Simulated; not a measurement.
# ZrO2 (Cubic zirconia, Fm-3m): modes against uniaxial strain along [110], part 3 of 3

Aim: how do the optical modes of ZrO2 (Cubic zirconia, Fm-3m) shift and split under this strain?

DFT LDA, scalar-relativistic, plane waves, PAW; PAW set soft_1.

So far, mean static dielectric tensor (ions relaxed, fixed cell): step 4 (zone-centre response at rest) 37.1.

The database entry behind the starting cell differs from later determinations by our own check (about 0.5 % short), so it need not match the best structure at ambient conditions.

### 8. Modes of this member: uniaxial strain of -4 % along [110]

The zone-centre modes follow for uniaxial strain of -4 % along [110].

The input, input.yaml:

```yaml
crystal:
  lattice:
    - [-0.0829390217, 2.4956464182, 2.522510332]
    - [2.4956464182, -0.0829390217, 2.522510332]
    - [2.4127073965, 2.4127073965, 0.0]
  atoms:
    - { symbol: O, position: [0.2555228484, 0.2555228484, 0.2444771516] }
    - { symbol: O, position: [0.7444771516, 0.7444771516, 0.7555228484] }
    - { symbol: Zr, position: [0.0, 0.0, 0.0] }
kpoints:
  mp_grid: { grid: [8, 8, 8] }
hamiltonian:
  xc: lda
  pseudopotentials: { kind: paw, paw: { folder: soft_1 }, xc_functional: pbe }
scf:
  occupations: { method: fixed }
output:
  eigenvalues: true
phonons:
  method: dfpt
```

Run with:

```bash
$ dft run input.yaml --threads 4 --pin off --max-ram 10240MiB --backend cpu --events-out ev --progress --plain --runs-dir out
```

Numbers of over 12 decimals in the logs are rounded to 6 here.

The program printed:

```text
[...]
Crystal: 3 atoms, lattice volume = 31.387 Å³
Basis set: ecut = 420 eV, 591 PW (Γ), exchange–correlation on 48×48×48 points (8 copies of the dense FFT grid, shifted against one another)
Bands: 16, of which v1, the nominal top of the filled ones, is band 12 counted from 1 (11 counted from 0)
Symmetry: 8 space group operations
k-points: 150 of 512 (irreducible under 2 space group operations, time reversal used)
[...]
k-point 2: bands = [... 8 lower, 8.6529, 10.7838, 11.1387, 11.1570, 16.7049, 16.8515, 19.6645, 21.5917]
  k-point 149: bands = [... 8 lower, 9.5138, 10.6914, 11.3198, 12.4711, 16.3503, 17.4912, 18.7365, 19.7877]
[...]
ASR residual: 4.838e-5 → 0.000e0 eV/Å²; symmetrization residual: 1.916e-6 eV/Å²
  ASR residual per site (eV/Å²): 4.37e-5 4.37e-5 4.84e-5
  Γ frequencies (cm⁻¹): 0.00 0.00 0.00 240.40 281.01 302.22 582.88 588.68 599.23
[...]
[key lines of the parts left out:]
SCF converged after 9 iterations
Free energy (F): -5193.538884 eV
Fermi energy:    12.578140 eV
```

Elapsed: 25 s, on 4 threads of Intel Xeon at 2.50GHz (Skylake/Cascade Lake), shared host; peak memory 0.53 GiB.

This step gave:

```
sum-rule residual before enforcement                    : 4.84e-5 eV/Å²
highest optical mode at the zone centre (no LO-TO term) : 599.2 cm⁻¹
lowest optical zone-centre mode                         : 240.4 cm⁻¹
```

Without the LO-TO term. Patterns of degenerate modes are one choice out of their space. Modes at Γ, with each element's share of the kinetic energy:

| mode | frequency (cm⁻¹) | symmetry | O % | Zr % |
| --- | --- | --- | --- | --- |
| 1 | 0.0 | acoustic | 26 | 74 |
| 2 | 0.0 | acoustic | 26 | 74 |
| 3 | 0.0 | acoustic | 26 | 74 |
| 4 | 240.4 | B2u | 74 | 26 |
| 5 | 281.0 | B1u | 74 | 26 |
| 6 | 302.2 | B3u | 74 | 26 |
| 7 | 582.9 | Ag | 100 | 0 |
| 8 | 588.7 | B3g | 100 | 0 |
| 9 | 599.2 | B2g | 100 | 0 |

Without the LO-TO term the lowest optical mode is real, 240 cm⁻¹, and the highest lies at 599.2 cm⁻¹.

### 9. All members side by side

The members are set side by side, also those not shown above.

Stress is positive in compression; energies are extrapolated to zero smearing, and E0 is that at rest; the edges not held and the atoms are relaxed in each cell. State of the crystal along the series:

| strain (%) | stress along the axis (GPa) | free strain along [-110] (%) | free strain along [001] (%) | E - E0 (meV/atom) | gap on mesh (eV) |
| --- | --- | --- | --- | --- | --- |
| -4 | 10.34 | 2.6 | 0.369 | 13.47 | 3.268 |
| -3 | 7.548 | 1.944 | 0.262 | 7.413 | 3.294 |
| -2 | 4.918 | 1.288 | 0.1655 | 3.255 | 3.316 |
| -1 | 2.413 | 0.6373 | 0.07823 | 0.8152 | 3.334 |
| 0 | -0.003865 | 0 | 0 | 0 | 3.351 |
| 1 | -2.345 | -0.6244 | -0.07186 | 0.7966 | 3.313 |
| 2 | -4.636 | -1.229 | -0.1364 | 3.051 | 3.278 |
| 3 | -6.893 | -1.811 | -0.1952 | 6.823 | 3.246 |
| 4 | -9.122 | -2.366 | -0.2482 | 11.98 | 3.218 |

Without the LO-TO term; optical modes are counted from below at rest and tracked from member to member by their patterns, and modes that stay within 0.3 cm⁻¹ of each other stand once; labels, where given, are those at rest, then, where named, those of the strained cell; the edges not held and the atoms are relaxed in each cell. Optical modes along the series:

| strain (%) | optical mode 1 T1u single part (cm⁻¹) | optical mode 2 T1u single part (cm⁻¹) | optical mode 3 T1u single part (cm⁻¹) | optical mode 4 T2g single part (cm⁻¹) | optical mode 5 T2g single part (cm⁻¹) | optical mode 6 T2g to Ag single part (cm⁻¹) |
| --- | --- | --- | --- | --- | --- | --- |
| -4 | 302.2 | 281 | 240.4 | 599.2 | 588.7 | 582.9 |
| -3 | 293.1 | 275.3 | 246.7 | 595.1 | 586.8 | 581.5 |
| -2 | 283.5 | 270.3 | 252.4 | 590.6 | 584.9 | 580.7 |
| -1 | 273.3 | 266 | 257.6 | 585.7 | 582.7 | 580.3 |
| 0 | 262.4 | 262.4 | 262.4 | 580.3 | 580.3 | 580.3 |
| 1 | 250.7 | 259.6 | 266.9 | 574.4 | 577.9 | 580.8 |
| 2 | 237.9 | 257.4 | 271.2 | 568 | 575.2 | 581.8 |
| 3 | 223.9 | 255.8 | 275.3 | 560.9 | 572.6 | 583.1 |
| 4 | 208.4 | 254.7 | 279.2 | 553.3 | 569.9 | 584.6 |

Value and slope at zero strain of a cubic (a lower polynomial where under five rows exist) through the rows within 2 % of rest. Slopes at rest:

| mode | frequency (cm⁻¹) | shift per percent of strain (cm⁻¹) | shift per GPa of compressive stress (cm⁻¹) |
| --- | --- | --- | --- |
| optical mode 1 T1u single part | 262.4 | -11.28 | 4.75 |
| optical mode 2 T1u single part | 262.4 | -3.22 | 1.35 |
| optical mode 3 T1u single part | 262.4 | 4.64 | -1.95 |
| optical mode 4 T2g single part | 580.3 | -5.64 | 2.37 |
| optical mode 5 T2g single part | 580.3 | -2.41 | 1.02 |
| optical mode 6 T2g to Ag single part | 580.3 | 0.29 | -0.12 |

### 10. Summary of results

| Item | Value |
| --- | --- |
| members | 9 |
| highest optical mode at the zone centre (no LO-TO term), at rest | 580.3 cm⁻¹ |
| Young’s modulus along [110] | 238 GPa |
| optical mode 3 T1u single part, shift per percent | 4.64 cm⁻¹ |
| optical mode 4 T2g single part, shift per percent | -5.64 cm⁻¹ |
| optical mode 5 T2g single part, shift per percent | -2.41 cm⁻¹ |
| optical mode 6 T2g to Ag single part, shift per percent | 0.29 cm⁻¹ |

In words: The stress changes by 2.38 GPa for each percent, a Young’s modulus of 238 GPa along [110]. For each percent the free edges respond with -0.63 % along [-110] and -0.07 % along [001]. The strain lowers the symmetry: the level at 580.3 cm⁻¹ splits, into 599.2, 588.7 and 582.9 cm⁻¹ at -4 %. Within 2 % of rest optical mode 2 T1u single part and optical mode 6 T2g to Ag single part bend away from a straight line, so a single slope holds only near rest. The fastest shift in the table of slopes is -11.3 cm⁻¹ for each percent (optical mode 1 T1u single part), or 4.8 cm⁻¹ for each GPa of compressive stress. For small strain, the measured shift of a line that Raman or infrared light can see, divided by its slope, estimates the stress, if the state of stress is of this kind. For infrared-active modes these slopes hold for the transverse lines; longitudinal ones carry the field and shift otherwise. These are harmonic frequencies at zero temperature: anharmonic shifts, linewidths and thermal expansion are left out. The PAW files were made for PBE; the program adapts parts of them to the functional of the run, but their partial waves stay those of PBE, an approximation that was not tested in this session. Only the zone centre was solved, so an instability at another wavevector cannot show here. The cubic phase of this oxide is a high-temperature one, known to be unstable at zero temperature to an oxygen mode at X.

[Logs are printed without paths, hosts, clocks, repeated set-up lines and the standing remarks that a program may print on its own settings, such as how far it seeks lower states.]

[Hosts, paths, dates, database ids (printed as entryN), source tags and the programs' standing remarks are cut or masked in the printed files.]
